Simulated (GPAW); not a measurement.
# How BeSe absorbs and reflects light

Aim: the dielectric function of BeSe, and the optical constants that follow from it. The cell comes from an older database entry, whose edges can differ from later determinations, mostly by under a per cent.

Calculated with GPAW 26.7.0; DFT, PBE, plane-wave PAW (GPAW data sets), scalar-relativistic, RPA, optical limit.

The database entry behind the starting cell differs from later determinations by our own check (about 1.3 % short), so it need not match the best structure at ambient conditions.

**1. The structure**

Symmetry: F-43m, No. 216, cubic system. The conventional cell has a = 5.070 Å, b = 5.070 Å, c = 5.070 Å, α = 90.00°, β = 90.00°, γ = 90.00°. Se has 4 Be at 2.20 Å nearest. Be has 4 Se at 2.20 Å nearest. Farther neighbours and most contacts between anions are not listed.

**2. Ground state**

The self-consistent density comes first; it also tells whether there is a gap, which decides the occupations and the need for a Drude term.

This step: DFT, PBE, plane-wave PAW (GPAW data sets), scalar-relativistic, ground state (GPAW 26.7.0).

File gs.py:

```python
from ase import Atoms
from ase.dft.bandgap import bandgap
from gpaw import GPAW, PW, FermiDirac

atoms = Atoms(['Se', 'Be'],
              cell=[[0.00000000, 2.53500000, 2.53500000],
                    [2.53500000, 0.00000000, 2.53500000],
                    [2.53500000, 2.53500000, 0.00000000]],
              scaled_positions=[[0.75000000, 0.75000000, 0.75000000],
                                [0.00000000, 0.00000000, 0.00000000]],
              pbc=[True, True, True])
atoms.calc = GPAW(mode=PW(400), xc='PBE', kpts={'size': (8, 8, 8), 'gamma': True},
                  occupations=FermiDirac(0.05), maxiter=150, txt='gs.txt')
print('energy (eV)', atoms.get_potential_energy())
print('Fermi level (eV)', atoms.calc.get_fermi_level())
print('valence electrons', atoms.calc.get_number_of_electrons())
print('gap (eV)', bandgap(atoms.calc, output=None)[0])
print('direct gap (eV)', bandgap(atoms.calc, direct=True, output=None)[0])
atoms.calc.write('gs.gpw')
```

Command:

```console
OMP_NUM_THREADS=1 python gs.py
```

Numbers of over 12 decimals in the logs are rounded to 6 here.

The program printed:

```text
__  _  _
 | _ |_)|_||  |
 |__||  | ||/\| - 26.7.0

Versions:
  Python: 3.12.14
  ASE:    3.29.0
  Numpy:  2.5.5
  Scipy:  1.18.1
  Libxc:  7.0.0

Input parameters:
  mode=PW(ecut=400.0),
  kpts=MonkhorstPack(size=(8, 8, 8), gamma=True),
  maxiter=150,
  occupations=Occupations(name='fermi-dirac', width=0.05, fixmagmom=False),
  xc=XC(name='PBE')

Diagonalizing LCAO Hamiltonian
Converting LCAO to pw mode

                   Se

       Be

Atoms  # Å, Bohr magnetons
|   | symbol |        x |        y |        z |    initial magnetic moments |
| 0 |     Se | 3.802500 | 3.802500 | 3.802500 | ( 0.0000,  0.0000,  0.0000) |
| 1 |     Be | 0.000000 | 0.000000 | 0.000000 | ( 0.0000,  0.0000,  0.0000) |

Unit cell  # Å
| periodic |        x |        y |        z |  lengths |    angles |
|      yes | 0.000000 | 2.535000 | 2.535000 | 3.585031 | 60.000000 |
|      yes | 2.535000 | 0.000000 | 2.535000 | 3.585031 | 60.000000 |
|      yes | 2.535000 | 2.535000 | 0.000000 | 3.585031 | 60.000000 |

Number of symmetries: 24
Symmetry operations  # r_c * U_cc + t_c -> r_c
|    | kind |            matrix            |
|  0 |  E   |  1, 0, 0,  0, 1, 0,  0, 0, 1 |
|  1 |  σ   |  1, 0, 0,  0, 0, 1,  0, 1, 0 |
|  2 |  σ   |  1, 0,-1,  0, 1,-1,  0, 0,-1 |
|  3 |  C3  |  1, 0,-1,  0, 0,-1,  0, 1,-1 |
|  4 |  C3  |  1,-1, 0,  0,-1, 1,  0,-1, 0 |
|  5 |  σ   |  1,-1, 0,  0,-1, 0,  0,-1, 1 |
|  6 |  σ   |  0, 1, 0,  1, 0, 0,  0, 0, 1 |
|  7 |  C3  |  0, 1, 0,  0, 0, 1,  1, 0, 0 |
|  8 |  C2  |  0, 1,-1,  1, 0,-1,  0, 0,-1 |
|  9 |  S4  |  0, 1,-1,  0, 0,-1,  1, 0,-1 |
| 10 |  C3  |  0, 0, 1,  1, 0, 0,  0, 1, 0 |
| 11 |  σ   |  0, 0, 1,  0, 1, 0,  1, 0, 0 |
| 12 |  S4  |  0, 0,-1,  1, 0,-1,  0, 1,-1 |
| 13 |  C3  |  0, 0,-1,  0, 1,-1,  1, 0,-1 |
| 14 |  S4  |  0,-1, 1,  1,-1, 0,  0,-1, 0 |
| 15 |  C2  |  0,-1, 1,  0,-1, 0,  1,-1, 0 |
| 16 |  C3  |  0,-1, 0,  1,-1, 0,  0,-1, 1 |
| 17 |  S4  |  0,-1, 0,  0,-1, 1,  1,-1, 0 |
| 18 |  S4  | -1, 1, 0, -1, 0, 1, -1, 0, 0 |
| 19 |  C3  | -1, 1, 0, -1, 0, 0, -1, 0, 1 |
| 20 |  C3  | -1, 0, 1, -1, 1, 0, -1, 0, 0 |
| 21 |  S4  | -1, 0, 1, -1, 0, 0, -1, 1, 0 |
| 22 |  σ   | -1, 0, 0, -1, 1, 0, -1, 0, 1 |
| 23 |  C2  | -1, 0, 0, -1, 0, 1, -1, 1, 0 |

BZ-sampling:
  Number of BZ points: 512
  Number of IBZ points: 29

  Monkhorst-Pack size: [8, 8, 8]
  Monkhorst-Pack shift: [0.0625, 0.0625, 0.0625]

K-points  # in reciprocal-cell coordinates
|     |                                coordinates |     weight |
|   0 | (  0.00000000,   0.00000000,   0.00000000) | 0.00195312 |
|   1 | (  0.12500000,   0.12500000,   0.00000000) | 0.01171875 |
|   2 | (  0.12500000,   0.12500000,   0.12500000) | 0.01562500 |
|   3 | (  0.25000000,   0.12500000,   0.12500000) | 0.02343750 |
|   4 | (  0.25000000,   0.25000000,   0.00000000) | 0.01171875 |
|   5 | (  0.25000000,   0.25000000,   0.12500000) | 0.04687500 |
|   6 | (  0.25000000,   0.25000000,   0.25000000) | 0.01562500 |
|   7 | (  0.37500000,   0.25000000,  -0.37500000) | 0.04687500 |
|   8 | (  0.37500000,   0.25000000,   0.12500000) | 0.04687500 |
|   9 | (  0.37500000,   0.25000000,   0.25000000) | 0.04687500 |
| ... |                                            |            |
|  28 | (  0.50000000,   0.50000000,   0.50000000) | 0.00781250 |

Plane wave coefficients: 609
Cutoff: 400.0 eV

Spin-components: 1 (collinear spins)
Bands:           8
Projectors:      8
Spin-degeneracy: 2
Datatype:        complex128

Parallelization:
  kpt:    1
  domain: 1
  band:   1

Density:
  Valence electrons: 8.0
  Components: 1
  Grid points: [18 18 18]
  Charge: 0.0  # |e|

Potential:
  Grid points: [18 18 18]

species:
  Se:
    name:    Selenium
    id:
    Z:       34.0
    valence: 6
    core:    28
    charge:  0.0  # [|e|]
    compensation charges:
      type: gauss
      rc: 0.27  # [Å]
      lmax: 2
    cutoffs:
      filter: 1.77  # [Å]
      core: 2.67  # [Å]
    projectors
    | kind |    occ | energy [eV] | rcut [Å] |
    |   4s |  2.000 |     -17.277 |    0.847 |
    |   4p |  4.000 |      -6.512 |    1.005 |
    |    s |        |       9.935 |    0.847 |
    |    p |        |      20.699 |    1.005 |
    |    d |        |       0.000 |    0.847 |

    Using partial waves for Se as LCAO basis

  Be:
    name:    Beryllium
    id:
    Z:       4.0
    valence: 2
    core:    2
    charge:  0.0  # [|e|]
    compensation charges:
      type: gauss
      rc: 0.25  # [Å]
      lmax: 2
    cutoffs:
      filter: 1.42  # [Å]
      core: 1.77  # [Å]
    projectors
    | kind |    occ | energy [eV] | rcut [Å] |
    |   2s |  2.000 |      -5.610 |    0.794 |
    |   2p |  0.000 |      -2.018 |    0.794 |
    |    s |        |      21.602 |    0.794 |

    Using partial waves for Be as LCAO basis

Reference energy: -66501.717104  # eV

eigensolver:
  PPCG
  Converge bands: occupied
  niter=2

density mixing:
  MSR1-Mixer
  Pratt-step length: 0.05
  Maximum mixing coefficient: 0.75
  Old densities: 10
  SVD Regularization: 0.005
  Good broyden scale: 1.0
  Trust region scale: 1.0
  Backstep threshold: 4.0
  History deletion threshold: 6.0
  Fourier metric: weight=20.0, sigma=0.015

occupation numbers:
  Fermi-Dirac:
    width: 0.0500  # eV

poisson solver:
  ecut: 3200.0  # eV

xc functional:
  name: PBE with 2 nearest neighbor stencil

convergence criteria:
- Maximum [total energy] change in last 3 cyles: 0.0005 eV / valence electron
- Maximum integral of absolute [dens]ity change: 0.0001 electrons / valence electron
- Maximum integral of absolute [eigenst]ate change: 4e-08 eV^2 / valence electron
maximum number of iterations: 150

SCF iterations
|iter     |      energy | eigst |  dens |
|iter:   1||   -8.841114 | -0.29 |       |
|iter:   2||   -8.828225 | -2.49 | -0.96 |
|iter:   3||   -8.734603 | -2.12 | -0.98 |
|iter:   4||   -8.735710 | -3.00 | -1.57 |
|iter:   5||   -8.735986c| -4.46 | -2.17 |
|iter:   6||   -8.735988c| -6.00 | -3.48 |
|iter:   7||   -8.735989c| -7.22 | -3.95 |
|iter:   8||   -8.735989c| -8.31c| -4.35c|

Converged in 8 steps
SCF loop duration: 5.862 s (0.733 s/step)
Energy contributions relative to reference atoms: (reference = -66501.717104)

Energy contributions:
  Kinetic:          17.421977
  Coulomb:         -15.377045
  Zero:             -0.121684
  External:          0.000000
  Xc:              -10.659236
  Entropy:          -0.000000
  Spinorbit:         0.000000
  ----------------------------
  Free energy:      -8.735989
  Extrapolated:     -8.735989

dipole moment: (-1.226169, -1.226169, -1.226169)  # |e|*Ang

Fermi level: 6.702
Eigenvalues  # (at kpt = [0.000, 0.000, 0.000])
| band index |      eig [eV] | occ [0-2] |
|          0 |        -8.689 |     2.000 |
|          1 |         5.398 |     2.000 |
|          2 |         5.398 |     2.000 |
|          3 |         5.398 |     2.000 |
|          4 |        10.103 |     0.000 |
|          5 |        10.407 |     0.000 |
|          6 |        10.407 |     0.000 |
|          7 |        10.407 |     0.000 |

Gap: 2.528 eV
Transition (v -> c):
  (s=0, k=0, n=3, [0.00, 0.00, 0.00]) -> (s=0, k=24, n=4, [0.50, 0.50, 0.00])
Direct/indirect transitions are different
Direct gap: 4.705 eV
Transition at: (s=0, k=0, n=3, [0.00, 0.00, 0.00])

--- standard output ---
energy (eV) -8.735989
Fermi level (eV) 6.701969
valence electrons 8.0
gap (eV) 2.528309
direct gap (eV) 4.704882
```

Elapsed: 9 s, on 1 thread of Intel Xeon Platinum 8488C (Sapphire Rapids), shared host; peak memory 0.12 GiB.

Numbers from this step:

```
energy                 : -8.736 eV
Fermi energy           : 6.702 eV
gap on the k-mesh      : 2.528 eV
direct gap on the mesh : 4.705 eV
electrons              : 8
```

There is a gap, 2.53 eV on this mesh (points off the mesh can give less), so no carriers' term is needed.

**3. Bands for the response**

At the fixed density, many empty bands are solved on the mesh of the response, since the spectrum sums over them.

This step: DFT, PBE, plane-wave PAW (GPAW data sets), scalar-relativistic, bands at fixed density (GPAW 26.7.0).

File nscf.py:

```python
from ase.dft.bandgap import bandgap
from gpaw import GPAW, FermiDirac

calc = GPAW('gs.gpw').fixed_density(kpts={'size': (16, 16, 16), 'gamma': True}, nbands=28, convergence={'bands': 22},
                                    occupations=FermiDirac(0.001), txt='nscf.txt')
print('gap (eV)', bandgap(calc, output=None)[0])
print('direct gap (eV)', bandgap(calc, direct=True, output=None)[0])
print('top band over the Fermi level (eV)', min(calc.get_eigenvalues(kpt=k)[21] for k in range(len(calc.get_ibz_k_points()))) - calc.get_fermi_level())
calc.write('full.gpw', mode='all')
```

Command:

```console
OMP_NUM_THREADS=1 python nscf.py
```

The program printed:

```text
Diagonalizing LCAO Hamiltonian
Converting LCAO to pw mode
convergence criteria:
- Maximum integral of absolute [eigenst]ate change: 4e-08 eV^2 / valence electron
maximum number of iterations: 150

SCF iterations
|iter     |      energy | eigst |  dens |
|iter:   1||             | +3.22 |       |
|iter:   2||             | +1.55 |       |
|iter:   3||             | -0.67 |       |
|iter:   4||             | -2.21 |       |
|iter:   5||             | -3.87 |       |
|iter:   6||             | -5.14 |       |
|iter:   7||             | -6.59 |       |
|iter:   8||             | -7.41c|       |
SCF steps: 8
  __  _  _
 | _ |_)|_||  |
 |__||  | ||/\| - 26.7.0

Versions:
  Python: 3.12.14
  ASE:    3.29.0
  Numpy:  2.5.5
  Scipy:  1.18.1
  Libxc:  7.0.0

Input parameters:
  mode=PW(ecut=400.0),
  convergence={'bands': 22},
  gpts=array([18, 18, 18]),
  kpts=MonkhorstPack(size=(16, 16, 16), gamma=True),
  maxiter=150,
  nbands=28,
  occupations=Occupations(name='fermi-dirac', width=0.001, fixmagmom=False),
  parallel={},
  xc=XC(name='PBE')

--- standard output ---
gap (eV) 2.528309
direct gap (eV) 4.704882
top band over the Fermi level (eV) 27.263437
```

Run time: 64 s. Hardware: 1 thread; peak memory 0.18 GiB.

**4. Dielectric function, RPA**

Local fields let the induced charge screen the field inside the cell, which as a rule lowers ε, most along directions where the density is uneven.

This step: DFT, PBE, plane-wave PAW (GPAW data sets), scalar-relativistic, RPA, optical limit (GPAW 26.7.0).

File df.py:

```python
from gpaw.response.df import DielectricFunction

df = DielectricFunction('full.gpw', frequencies={'type': 'nonlinear', 'domega0': 0.03, 'omega2': 8},
                        ecut=50,
                        eta=0.05,
                        nbands=22,
                        txt='df.txt')
for direction in ['x']:
    df.get_dielectric_function(xc='RPA', direction=direction, filename=f'df_{direction}.csv')
```

Command:

```console
OMP_NUM_THREADS=1 python df.py
```

The program printed:

```text
Using integrator: PointIntegrator
NonLinearFrequencyDescriptor(from 0.000 to 49.084 eV, 463 points)
Nonperiodic BCs:  [False False False]
Using integrator: PointIntegrator
NonLinearFrequencyDescriptor(from 0.000 to 49.084 eV, 463 points)
Nonperiodic BCs:  [False False False]

Calculating chi0 body with:
    Ground state adapter containing:
    Number of spins: 1
    Number of kpoints: 4096
    Number of irreducible kpoints: 145
    Number of completely occupied states: 4
    Number of partially occupied states: 4

    Linear response parametrization:
    q_c: [0.0, 0.0, 0.0]
    Number of frequency points: 463
    Planewave cutoff: 50.0
    Number of bands: 22
    Number of planewaves: 27
    Broadening (eta): 0.05

Integrating chi0 body.

Symmetries of q_c:
    Direct symmetries (Uq -> q): 24
    Indirect symmetries (TUq -> q): 24
In total 48 allowed symmetries.

145 groups of equivalent kpoints. 96.4599609375% reduction.

Integral kind: spectral function

Calculating chi0 optical extensions with:
    Ground state adapter containing:
    Number of spins: 1
    Number of kpoints: 4096
    Number of irreducible kpoints: 145
    Number of completely occupied states: 4
    Number of partially occupied states: 4

    Linear response parametrization:
    Number of frequency points: 463
    Planewave cutoff: 50.0
    Number of bands: 22
    Number of planewaves: 27
    Broadening (eta): 0.05
Integrating chi0 head and wings.

Symmetries of q_c:
    Direct symmetries (Uq -> q): 24
    Indirect symmetries (TUq -> q): 24
In total 48 allowed symmetries.

145 groups of equivalent kpoints. 96.4599609375% reduction.

Integral kind: spectral function wings
```

The job ended after 12 s (1 thread; peak memory 0.19 GiB).

Numbers from this step:

| Item | Value |
| --- | --- |
| electronic dielectric constant ε∞, mean over x, y and z (by symmetry where fewer were run) | 5.662 |

The Im ε, E ∥ x has structure finer than the step of the table below, so its rows give means over 0.5 eV, whole bins alone (the curve runs from 0 to 19.9 eV). Peaks (eV: height): 6.33: 21.4, 6.71: 18.4, 7.85: 10.8.

Sum at mesh points, not converged in k; values under the direct gap are tails of Lorentzian lines. Table of Im ε, E ∥ x by photon energy; means over each step:

```tsv
photon energy (eV)	Im ε, E ∥ x
0.5	0.00499
1.0	0.0104
1.5	0.0166
2.0	0.0244
2.5	0.0350
3.0	0.0505
3.5	0.0763
4.0	0.129
4.5	0.387
5.0	3.14
5.5	8.41
6.0	14.2
6.5	17.2
7.0	10.3
7.5	9.23
8.0	7.75
8.5	6.31
9.0	3.70
9.5	3.89
10.0	3.39
10.5	1.74
11.0	2.23
11.5	2.10
12.0	1.64
12.5	1.37
13.0	1.43
13.5	1.17
14.0	1.03
14.5	0.904
15.0	0.811
15.5	0.623
16.0	0.734
16.5	0.559
17.0	0.502
17.5	0.542
18.0	0.472
18.5	0.448
19.0	0.405
19.5	0.465
```

The reflectivity at normal incidence, E ∥ x has structure finer than the step of the table below, so its rows give means over 0.5 eV, whole bins alone (the curve runs from 0 to 19.9 eV). Peaks (eV: height): 6.39: 53.0, 6.82: 58.4, 7.97: 59.6, 8.77: 60.2, 10.17: 60.8, 11.94: 53.1, 15.15: 46.7.

Sum at mesh points, not converged in k. The reflectivity at normal incidence, E ∥ x by photon energy; means over each step:

photon energy (eV), reflectivity at normal incidence, E ∥ x (%) and a bar from the least value:
```
      0.5       16.7 
      1.0       17.0 
      1.5       17.4 #
      2.0       18.0 #
      2.5       18.8 ##
      3.0       19.9 ###
      3.5       21.5 ####
      4.0       23.8 ######
      4.5       27.7 #########
      5.0       33.1 ##############
      5.5       38.4 ###################
      6.0       42.9 ######################
      6.5       49.2 ############################
      7.0       49.1 ############################
      7.5       42.4 ######################
      8.0       51.1 ##############################
      8.5       49.4 ############################
      9.0       49.6 ############################
      9.5       42.5 ######################
     10.0       51.7 ##############################
     10.5       51.4 ##############################
     11.0       37.6 ##################
     11.5       39.6 ####################
     12.0       45.3 #########################
     12.5       41.0 #####################
     13.0       36.2 #################
     13.5       41.5 #####################
     14.0       37.7 ##################
     14.5       37.8 ##################
     15.0       39.3 ###################
     15.5       34.3 ###############
     16.0       30.9 ############
     16.5       33.8 ###############
     17.0       26.8 #########
     17.5       24.1 ######
     18.0       22.8 #####
     18.5       21.2 ####
     19.0       18.3 #
     19.5       16.6
```

The Im ε, E ∥ x has structure finer than the step of the table below, so its rows give means over 1 eV, whole bins alone (the curve runs from 0 to 19.9 eV). Peaks (eV: height): without local fields 6.3: 27.2; with local fields 6.3: 21.4, 6.7: 18.4, 7.8: 10.8.

Sum at mesh points, not converged in k; values under the direct gap are tails of Lorentzian lines. Table of Im ε, E ∥ x by photon energy; means over each step:

```tsv
photon energy (eV)	without local fields	with local fields
1	0.0129	0.0105
2	0.0307	0.0248
3	0.0646	0.0518
4	0.178	0.141
5	4.33	3.32
6	18.7	14.2
7	13.5	11.4
8	8.78	8.00
9	4.15	4.28
10	2.87	3.17
11	2.04	2.03
12	1.55	1.72
13	1.24	1.36
14	0.877	1.01
15	0.663	0.772
16	0.611	0.674
17	0.489	0.524
18	0.428	0.485
19	0.388	0.432
```

The loss function −Im 1/ε at q → 0, E ∥ x has structure finer than the step of the table below, so its rows give means over 0.5 eV, whole bins alone (the curve runs from 0 to 19.9 eV). Peaks (eV: height): 15.63: 1.39, 17.94: 2.42, 18.62: 2.41, 18.97: 2.70, 19.69: 2.61.

Sum at mesh points, not converged in k; values under the direct gap are tails of Lorentzian lines. Loss function −Im 1/ε at q → 0, E ∥ x against energy loss; means over each step:

```tsv
energy loss (eV)	loss function −Im 1/ε at q → 0, E ∥ x
0.5	1.5e-4
1.0	3.1e-4
1.5	4.8e-4
2.0	6.5e-4
2.5	8.5e-4
3.0	0.00108
3.5	0.00137
4.0	0.00179
4.5	0.00333
5.0	0.0167
5.5	0.0295
6.0	0.0434
6.5	0.0565
7.0	0.0942
7.5	0.108
8.0	0.108
8.5	0.123
9.0	0.171
9.5	0.203
10.0	0.167
10.5	0.266
11.0	0.341
11.5	0.337
12.0	0.344
12.5	0.453
13.0	0.502
13.5	0.505
14.0	0.641
14.5	0.722
15.0	0.765
15.5	1.18
16.0	1.10
16.5	1.38
17.0	1.85
17.5	1.78
18.0	2.09
18.5	2.23
19.0	2.37
19.5	2.08
```

From ε follow the optical constants at some laser and lamp lines:

```tsv
wavelength (nm)	n	k	R (%)	1/α
1550	2.39	0.002	16.9	73 µm
1064	2.41	0.003	17.1	33 µm
633	2.47	0.005	17.9	11 µm
532	2.51	0.006	18.5	6.9 µm
450	2.57	0.008	19.3	4.4 µm
405	2.62	0.010	20.1	3.2 µm
248	3.67	0.416	33.2	47 nm
```

Below the direct gap, k and the depth come from the tails of the Lorentzian lines, not from transitions.

Rows near the edge hang on the gap, which this functional as a rule makes too small, and phonon-assisted absorption is left out.

**5. Summary of results**

* electronic dielectric constant ε∞, mean over x, y and z (by symmetry where fewer were run) (RPA): 5.66

What this shows: At this level (PBE, RPA) BeSe has ε∞ = 5.66 and n = 2.39 at 1550 nm. On the mesh the gap is 2.53 eV and the least direct gap 4.70 eV, so on this mesh the band edges lie at different points. Local fields change the static value along x from 6.44 to 5.66 (-12 %). Excitons and phonon-assisted transitions are missing; PBE gaps are as a rule too small, which pulls the onset down and ε∞ up. The sum runs over mesh points 0.13 Å⁻¹ apart with no interpolation, so peaks are partly noise of the mesh and static values carry its error. Besides steps told in other documents, this task had 1 run with a known fault of program or setting; those not told in a step above aren't shown.

[Machine, clock and banner lines and Python warnings are left out of the logs.]

[Logs are printed without paths, hosts, clocks, repeated set-up lines and the standing remarks that a program may print on its own settings, such as how far it seeks lower states.]

[Hosts, paths, dates, database ids (printed as entryN), source tags and the programs' standing remarks are cut or masked in the printed files.]
